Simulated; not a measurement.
# Charge state 0 of V_O in SnO2 (P4_2/mnm)

One charge state (0) of a vacancy in SnO2 (P4_2/mnm), run in a cell of 216 host atoms with 1 O taken out.

Calculated with an electronic-structure code; plane-wave PAW DFT, PBEsol; relaxation and single points of a defect supercell.

## 1. The starting structure

The cell holds 215 atoms: 72 Sn and 143 O. Its edges and angles: a = 17.246 Å, b = 17.246 Å, c = 13.485 Å, α = 54.1°, β = 54.1°, γ = 71.8°. It derives from SnO2 (space group P4_2/mnm). Nearest the centre at fractional (0.500, 0.500, 0.597): Sn112 at 2.07 Å, Sn109 at 2.07 Å, Sn98 at 2.07 Å, O106 at 2.61 Å, O44 at 2.92 Å, O90 at 2.92 Å, O113 at 2.92 Å, O115 at 2.92 Å.

The host's dielectric constants go in as inputs: (4.60, 4.60, 4.91) for the electrons alone, (13.48, 13.48, 10.42) with the ions, computed on the host (DFPT, PBEsol).

The cell's shortest repeat is 13.5 Å.

## 2. Relaxing the atoms, PBEsol

Random displacements of about 0.04 Å break the site symmetry at the start, so that the relaxation can reach a distorted minimum if there is one. Forces are taken at the zone centre alone.

Contents of q0.relax/input.yaml:

```yaml
crystal:
  lattice:
    - [0.0, 4.76781182, 3.21190266]
    - [4.76781182, 0.0, 3.21190266]
    - [4.76781182, 4.76781182, 0.0]
  atoms:
    - { symbol: Sn, position: [0.25, 0.25, 0.25] }
    - { symbol: Sn, position: [0.75, 0.75, 0.75] }
    - { symbol: Sn, position: [0.0, 0.0, 0.0] }
    - { symbol: Sn, position: [0.5, 0.5, 0.5] }
    - { symbol: O, position: [0.056272, 0.443728, 0.75] }
    - { symbol: O, position: [0.556272, 0.943728, 0.25] }
    - { symbol: O, position: [0.443728, 0.056272, 0.75] }
    - { symbol: O, position: [0.943728, 0.556272, 0.25] }
    - { symbol: O, position: [0.0, 0.0, 0.306272] }
    - { symbol: O, position: [0.5, 0.5, 0.806272] }
    - { symbol: O, position: [0.0, 0.0, 0.693728] }
    - { symbol: O, position: [0.5, 0.5, 0.193728] }
  supercell: [3, 3, 2]
  defects: [{ vacancy: 119 }]
basis:
  ecutwfc: 420
  xc_grid: 2
hamiltonian:
  xc: pbesol
  pseudopotentials: { kind: paw, paw: { folder: soft_1 }, xc_functional: pbe }
kpoints:
  mp_grid: { grid: [1, 1, 1] }
scf:
  occupations: { method: fixed }
  max_iter: 60
output:
  forces: true
  charged_corrections:
    epsilon: [4.6, 4.6, 4.91]
    static_epsilon: [13.48, 13.48, 10.42]
    defect_position: [0.5, 0.5, 0.596864]
relax:
  f_tol: 0.02
  max_steps: 60
  random_displacement: { amplitude: 0.04, seed: 6176 }
checkpoint:
  write: "../q0.relax.run"
  compress: false
  write_wavefunctions: true
  write_every: 100000
```

On the command line:

```
$ dft run input.yaml --threads 32 --pin off --max-ram 84787MiB --backend cuda --events-out ev --progress --plain --runs-dir out --max-vram 78GiB
```

Numbers of over 12 decimals in the logs are rounded to 6 here.

Output:

```text
[... repeated set-up lines and file paths are left out, and long positions are rounded to six places ...]
Engine: dft, aarch64-unknown-linux-gnu
Pseudopotentials: kind: paw
Pseudopotential: Sn, paw, valence charge 14, recommended cutoff 420 eV (normal), soft_1/Sn.paw
Pseudopotential: O, paw, valence charge 6, recommended cutoff 420 eV (normal), soft_1/O.paw
Functional definition: PBEsol
  exchange = pbesol_x
  correlation = pbesol_c
[...]
Crystal: 215 atoms, lattice volume = 2628.470 Å³
Basis set: ecut = 420 eV, 51347 PW (Γ), exchange–correlation on 240×240×192 points (8 copies of the dense FFT grid, shifted against one another)
Bands: 1148, of which v1, the nominal top of the filled ones, is band 933 counted from 1 (932 counted from 0)
Symmetry: 1 space group operations
k-points: 1
Non-local potential: Sn, projectors of the file, l = 0: 2, l = 1: 2, l = 2: 2, l = 3: 1
Non-local potential: O, projectors of the file, l = 0: 2, l = 1: 2, l = 2: 1
PAW form: soft (Blöchl's): semilocal exchange-correlation on the pseudo side does not see the compensation charge
PAW frozen core: Sn, regenerated for the run's functional, and the local potential with it (the file was generated under x = pbe(κ = 0.804, μ = 0.219515), c = pbe(β = 0.066725))
PAW frozen core: O, regenerated for the run's functional, and the local potential with it (the file was generated under x = pbe(κ = 0.804, μ = 0.219515), c = pbe(β = 0.066725))
PAW one-centre angular grid: Sn, 590 points (default); XC on 64 Gauss nodes
PAW one-centre angular grid: O, 110 points (default); XC on 64 Gauss nodes
Initial density: superposition of atomic densities (chi_scale 0.1, normalization cell, long waves kept (reshape's long-wave potential 0.21 eV rms))
Initial wavefunctions: pseudopotential atomic-orbital guess
[...]
Functional: x = pbesol(κ = 0.804, μ = 0.123457), c = pbesol(β = 0.046)
SCF iter   1: F=—  HF=-508611.911506 eV  |Δ(HF+E_count)|=         —  Δρ=6.86e-2  dr2=9.16e1  Hψ=3691
preconditioner: auto → Resta (q_TF=auto, 2.577 Å⁻¹)  ε∞=3.5  [insulator: Δε(μ)=1.015 eV  Ē_g=19.804 eV  n_scr=752 (ndim 8)  ℏωp=31.3 eV  f_vac=0.000  ε∞_Penn≈3.5]
SCF iter   2: F=—  HF=-508594.110514 eV  |Δ(HF+E_count)|=    1.78e1  Δρ=3.47e-2  dr2=1.64e1  Hψ=2187
[...]
SCF iter   9: F=-508591.690565 eV  HF=-508591.690566 eV  |Δ(HF+E_count)|=   1.86e-5  Δρ=1.61e-5  dr2=6.93e-6  Hψ=3976
SCF 1 converged in 9 iterations: F = -508591.690565 eV  dr2 = 6.93e-6
  greatest PAW one-centre occupation: 0.997 electrons in one spin orbital (limit 2), on the Sn atom at site 155 (counted from 0), in its partial waves of l = 2
relax step   1: F+E_penalty+E_count = -508591.69056489 eV  Δ(F+E_penalty+E_count) = +0.000e0 eV  max|allowed force component| = 1.839e0 eV/Å  Δτ_max = 0.0000 Å  (9 SCF iters, dr2 threshold 1.00e-5 eV, accepted)
[... the SCF cycles and remarks between the steps are left out from here to the last step ...]
relax step   2: F+E_penalty+E_count = -508594.36272190 eV  Δ(F+E_penalty+E_count) = -2.672e0 eV  max|allowed force component| = 7.672e-1 eV/Å  Δτ_max = 0.0976 Å  (7 SCF iters, dr2 threshold 1.00e-4 eV, accepted)
relax step   3: F+E_penalty+E_count = -508595.02097138 eV  Δ(F+E_penalty+E_count) = -6.582e-1 eV  max|allowed force component| = 1.821e-1 eV/Å  Δτ_max = 0.1480 Å  (7 SCF iters, dr2 threshold 3.68e-5 eV, accepted)
relax step   4: F+E_penalty+E_count = -508595.04453610 eV  Δ(F+E_penalty+E_count) = -2.356e-2 eV  max|allowed force component| = 4.696e-2 eV/Å  Δτ_max = 0.0415 Å  (7 SCF iters, dr2 threshold 2.07e-6 eV, accepted)
[...]
SCF iter   1: F=—  HF=-508595.040139 eV  |Δ(HF+E_count)|=         —  Δρ=4.93e-4  dr2=2.75e-3  Hψ=2926
[...]
SCF iter   2: F=—  HF=-508595.039505 eV  |Δ(HF+E_count)|=   6.34e-4  Δρ=2.31e-4  dr2=5.39e-4  Hψ=1699
SCF iter   3: F=—  HF=-508595.039477 eV  |Δ(HF+E_count)|=   2.78e-5  Δρ=5.78e-5  dr2=6.70e-5  Hψ=1874
SCF iter   4: F=—  HF=-508595.046147 eV  |Δ(HF+E_count)|=   6.67e-3  Δρ=3.47e-5  dr2=2.70e-5  Hψ=1874
SCF iter   5: F=—  HF=-508595.046143 eV  |Δ(HF+E_count)|=   3.68e-6  Δρ=1.16e-5  dr2=3.49e-6  Hψ=1874
SCF iter   6: F=—  HF=-508595.046143 eV  |Δ(HF+E_count)|=   2.70e-7  Δρ=4.53e-6  dr2=4.59e-7  Hψ=1874
SCF iter   7: F=-508595.046143 eV  HF=-508595.046143 eV  |Δ(HF+E_count)|=   3.05e-8  Δρ=1.14e-6  dr2=3.12e-8  Hψ=3448
SCF 5 converged in 7 iterations: F = -508595.046143 eV  dr2 = 3.12e-8
relax step   5: F+E_penalty+E_count = -508595.04614297 eV  Δ(F+E_penalty+E_count) = -1.607e-3 eV  max|allowed force component| = 9.269e-3 eV/Å  Δτ_max = 0.0120 Å  (7 SCF iters, accepted)
[...]
NSCF: frozen V_eff on 1 k-points
the band table was solved once a step of the walk had ended and its energy, with any forces and stress, was formed, with the checks that follow a solve (5356 applications of the Hamiltonian). They found nothing against the state; [...]
SCF converged after 7 iterations
Free energy (F): -508595.046143 eV
Harris-Foulkes:  -508595.046143 eV  (|F-HF|=0.00e0)
Internal energy: -508595.046143 eV  (E = F + TS)
E sigma→0 (E₀):  -508595.046143 eV
Fermi energy:    9.866614 eV
--- Per-component energies (eV) ---
  E_band       = -4858.766455
  E_kinetic    = 36385.557539
  E_local      = -115624.432150  (includes V_loc(G=0)·N_el)
  E_nonlocal   = 18162.334383
  E_hartree    = 52427.562656
  E_xc         = -19023.664377
  E_vxc        = -18708.367198  (∫ρ·V_xc dr)
  E_paw        = -332087.049441  (= ΣΔE_a)
  E_vpaw       = -29929.120866  (= ΣTr[D̂ρ^β])
  E_aug_tail   = 0.139273  (compensation charges beyond the density's cutoff)
  E_ewald      = -148861.048647
  E_core_change = 25.554619  (= ΣΔE_core)
  E_smearing   = -0.000000  (= −TS)
  E_closure    = -0.000000  (closes the sum)
  Σ components = -508595.046143   (vs F -508595.046143, Δ=0.00e0)
--- Forces (eV/Å), atoms counted from 1 ---
  atom   1  Sn     0.00018095     0.00060641    -0.00373150
  atom   2  Sn    -0.00097935    -0.00165268     0.00151620
  [... 4 atoms left out ...]
  [... 209 more lines of this table ...]
  max |Σ_I F_I| component: 1.32e-5 eV/Å
--- Band table (eV) ---
  k-point 0: bands = ["-12.0951", "-12.0926", "-12.0188", "-12.0098", "-11.9718", "-11.8994", "-11.8284", "-11.7815", "-11.7788", [... rest cut ...]
--- Relaxed structure (5 steps of the walk, 5 accepted, 0 SCFs on fresh bases) ---
  F+E_penalty+E_count = -508595.04614297 eV   max|allowed force component| = 9.269e-3 eV/Å
  atoms:
    - { symbol: Sn, position: [0.081724, 0.081839, 0.126388] }
    - { symbol: Sn, position: [0.249658, 0.249757, 0.372734] }
    [... 4 atoms left out ...]
  [... 209 more lines of this table ...]
```

The job ended after 12 s (1 × NVIDIA GB200 with 32 threads of Arm Neoverse V2, shared host; peak memory 2.7 GiB).

Step by step:

```
step  energy less that of the first step (eV)  largest force component (eV/Å)
   1                                   0.0000                          1.8386
   2                                  -2.6722                          0.7672
   3                                  -3.3304                          0.1821
   4                                  -3.3540                          0.0470
   5                                  -3.3556                          0.0093
```

The atoms that moved most (Å, from the sites as typed, ahead of the random displacement, the mean shift of all atoms taken out):

```
 atom      dx      dy      dz  length
Sn109  -0.094  -0.094  -0.140   0.193
 Sn98  -0.094  -0.094   0.139   0.193
Sn112   0.134   0.134   0.001   0.190
 O113  -0.092  -0.065   0.047   0.122
 O115  -0.065  -0.092   0.047   0.122
 O114  -0.091  -0.065  -0.045   0.121
 O116  -0.065  -0.091  -0.045   0.120
 O106   0.083   0.080   0.000   0.115
```

The largest force component ends at 0.0093 eV/Å, within the tolerance of 0.02 eV/Å. The energy fell by 3.36 eV, counted from the randomly displaced start.

The atoms nearest to the centre after the run:

```
 atom  distance (Å)
Sn112         2.253
 Sn98         2.262
Sn109         2.265
 O106         2.499
 O115         2.811
 O116         2.811
 O113         2.812
 O114         2.812
 O172         2.857
 O126         2.858
  O90         2.858
  O44         2.860
```

## 3. Single point on the relaxed structure

Contents of q0.gamma/input.yaml:

```yaml
crystal:
  checkpoint: "../q0.relax.run"
  host: checkpoint
basis:
  ecutwfc: 420
  xc_grid: 2
hamiltonian:
  xc: pbesol
  pseudopotentials: { kind: paw, paw: { folder: soft_1 }, xc_functional: pbe }
kpoints:
  mp_grid: { grid: [1, 1, 1] }
scf:
  occupations: { method: fixed }
  max_iter: 60
output:
  forces: true
  charged_corrections:
    epsilon: [4.6, 4.6, 4.91]
    static_epsilon: [13.48, 13.48, 10.42]
    defect_position: [0.5, 0.5, 0.596864]
  eigenvalues: true
checkpoint:
  read: "../q0.relax.run"
  write: "../q0.gamma.run"
  compress: false
  write_wavefunctions: false
  write_every: 100000
```

Output:

```text
[...]
crystal.checkpoint: the structure is that of <dir>, a `relax` run, at its step 5: its result, under pbesol at a charge of 0 e; 215 atoms read, 0 with a starting moment; crystal.structure_sha256 for this input is
[...]
device memory: the entry about to start is reckoned to put 9.1 GiB on a device that reports 171.4 GiB free (of which the cap on the GPU budget leaves the run 78.0 GiB)
GPU FFT provider: cuFFT
GPU libraries: cuBLAS 13.8.1, cuFFT 12.4.0, cuSOLVER 12.3.2
GPU matrix products: emulated (plane waves: as basis.precision tells), large ones in fixed point in workspaces of 1.00 GiB
Crystal: 215 atoms, lattice volume = 2628.470 Å³
Basis set: ecut = 420 eV, 51347 PW (Γ), exchange–correlation on 240×240×192 points (8 copies of the dense FFT grid, shifted against one another)
Bands: 1148, of which v1, the nominal top of the filled ones, is band 933 counted from 1 (932 counted from 0)
[... 1 set-up line as in the run before ...]
[...]
k-points: 1
[...]
Stability of the state it starts from, as read at its close in the unpolarized treatment: not read negative (Ritz values of 1 − χ₀K, real part plus size of imaginary part, from 1.1 to 1.3, by its mixing steps under no symmetry)
[...]
GPU buffer pool allocated for 1382400 grid points (all kernels)
GPU transforms: local potential and band sums: pruned to the plane-wave sphere, on 120×120×90
[...]
SCF iter   1: F=—  HF=-508595.046143 eV  |Δ(HF+E_count)|=         —  Δρ=1.14e-6  dr2=3.12e-8  Hψ=2807
[...]
SCF iter   2: F=-508595.046143 eV  HF=-508595.046143 eV  |Δ(HF+E_count)|=   4.83e-9  Δρ=5.86e-7  dr2=9.64e-9  Hψ=3018
SCF 1 converged in 2 iterations: F = -508595.046143 eV  dr2 = 9.64e-9
[...]
SCF converged after 2 iterations
Free energy (F): -508595.046143 eV
[...]
Internal energy: -508595.046143 eV  (E = F + TS)
E sigma→0 (E₀):  -508595.046143 eV
Fermi energy:    9.866615 eV
[...]
--- Forces (eV/Å), atoms counted from 1 ---
  atom   1  Sn     0.00018114     0.00060661    -0.00373026
  atom   2  Sn    -0.00098108    -0.00165487     0.00150835
  [... 4 atoms left out ...]
  [... 209 more lines of this table ...]
  max |Σ_I F_I| component: 4.24e-6 eV/Å
--- Band table (eV) ---
[...]
```

The job ended after 2.6 s (1 × NVIDIA GB200 with 32 threads; peak memory 2 GiB).

## 4. Levels and charges at this geometry

The energy is taken again at one point at (¼, ¼, ¼), on the same structure. This run also reports how far each state near the gap is spread.

The sampling is now one point at (¼, ¼, ¼).

q0.quarter/input.yaml, as its differences from q0.gamma/input.yaml of step 3:

```diff
@@ -10,3 +10,3 @@
 kpoints:
-  mp_grid: { grid: [1, 1, 1] }
+  mp_grid: { grid: [1, 1, 1], shift: [0.25, 0.25, 0.25] }
 scf:
@@ -21,5 +21,6 @@
   eigenvalues: true
+  eigenstates: { localisation: true }
 checkpoint:
   read: "../q0.relax.run"
-  write: "../q0.gamma.run"
+  write: "../q0.quarter.run"
   compress: false
```

Output:

```text
[...]
GPU FFT provider: cuFFT
GPU libraries: cuBLAS 13.8.1, cuFFT 12.4.0, cuSOLVER 12.3.2
[...]
Crystal: 215 atoms, lattice volume = 2628.470 Å³
Basis set: ecut = 420 eV, 51347 PW (Γ), exchange–correlation on 240×240×192 points (8 copies of the dense FFT grid, shifted against one another)
Bands: 1148, of which v1, the nominal top of the filled ones, is band 933 counted from 1 (932 counted from 0)
[... 1 set-up line as in the run before ...]
[...]
k-points: 1
[...]
GPU buffer pool allocated for 1382400 grid points (all kernels)
[...]
iter 1 solved again at ethr=9.16e-7 eV; its pass at ethr=3.10e-3 eV (dr2=1.71e-2 eV) is discarded
[...]
SCF iter   8: F=-508594.712175 eV  HF=-508594.712175 eV  |Δ(HF+E_count)|=   3.11e-8  Δρ=1.17e-6  dr2=3.44e-8  Hψ=7467
SCF 1 converged in 8 iterations: F = -508594.712175 eV  dr2 = 3.44e-8
[...]
SCF converged after 8 iterations
Free energy (F): -508594.712175 eV
[...]
Internal energy: -508594.712175 eV  (E = F + TS)
E sigma→0 (E₀):  -508594.712175 eV
Fermi energy:    10.135513 eV
[...]
--- Forces (eV/Å), atoms counted from 1 ---
  atom   1  Sn     0.00245082     0.00287229     0.00752433
  atom   2  Sn    -0.00444414    -0.00512459     0.01734040
  [... 4 atoms left out ...]
  [... 209 more lines of this table ...]
  max |Σ_I F_I| component: 5.50e-6 eV/Å
--- Band table (eV) ---
[...]
```

The job ended after 7.9 s (1 × NVIDIA GB200 with 32 threads; peak memory 2.7 GiB; 81 s of CPU time).

In the SCF lines HF is the Harris–Foulkes energy and dr2 the Hartree energy of the density residual, in eV; the loop may stop once dr2 is under the threshold and the program's other checks hold. Hψ counts applications of the Hamiltonian.

Under PBEsol at one point at (¼, ¼, ¼) the largest force component on this structure is 0.10 eV/Å, so it isn't at rest in these settings.

From eigenstates.tsv, first k-point; energies on the run's zero. The participation number counts the atoms that a state is spread over, of 215; bands count from 0.

```
spin  band  energy (eV)  occupation  participation  largest share on  share
both   927        8.753        2.00           98.4               O60   0.02
both   928        8.770        2.00           89.4               O22   0.02
both   929        8.806        2.00          100.0               O47   0.01
both   930        8.822        2.00          119.5              O209   0.02
both   931        9.068        2.00          127.9                O9   0.01
both   932       10.136        2.00          136.8             Sn109   0.03
both   933       11.188        0.00           41.7             Sn109   0.08
both   934       11.719        0.00          129.5             Sn112   0.04
both   935       12.094        0.00           86.0              Sn98   0.06
both   936       12.096        0.00          165.5             Sn134   0.01
both   937       12.324        0.00           65.4             Sn112   0.08
```

Under PBEsol at one point at (¼, ¼, ¼), the highest filled state is spread over 137 of 215 atoms, and the lowest empty one, 1.05 eV above it, is spread over 42 of 215 atoms.

## 5. Results

| Quantity | Value |
| --- | --- |
| charge | 0 |
| total moment | none, the run has no spin polarisation |
| energy gained in the first finished relaxation of this state as set up | 3.36 eV, from the randomly displaced start |
| largest displacement from the ideal sites | 0.19 Å |
| atoms nearest to the centre | Sn 2.25, Sn 2.26, Sn 2.26, O 2.50, O 2.81, O 2.81, O 2.81, O 2.81, O 2.86, O 2.86, O 2.86, O 2.86 Å |
| highest filled state at the first k-point | spread over 137 of 215 atoms |
| lowest empty state at the first k-point | 1.05 eV above it, spread over 42 of 215 atoms |

**Reading.** At charge 0 the cell relaxes by 3.36 eV from its start (a figure that depends in part on that start) in its first finished relaxation; after the last one (PBEsol) atoms stand up to 0.19 Å from the ideal sites; at the first k-point the highest filled state is spread over 137 of 215 atoms and the lowest empty one lies 1.05 eV above it. place-levels (PBEsol) holds charge 0 at 0 μB, and puts (+1/0) at 0.91 eV above the valence top, with a gap of 0.92 eV. The energy fell by 3.356 eV from the randomly displaced start; against the sites as typed, Sn109 ends farthest off, by 0.19 Å, once the mean shift is taken out. Limits: one k-point off the zone centre stands for the whole zone; PBEsol makes the gap too small and tends to spread out bound carriers; spin–orbit coupling, which can matter with heavy atoms, is left out; force components of up to 0.10 eV/Å remain in a run at the final settings.

[Logs are printed without paths, hosts, clocks, repeated set-up lines and the standing remarks that a program may print on its own settings, such as how far it seeks lower states.]

[Hosts, paths, dates, database ids (printed as entryN), source tags and the programs' standing remarks are cut or masked in the printed files.]

[A defect's name tells the site on which it was built; relaxed atoms can leave that site.]

[For some hosts the program warned that the k-mesh of the response run may be too coarse for force constants and the static dielectric constant; such warnings are not shown here.]
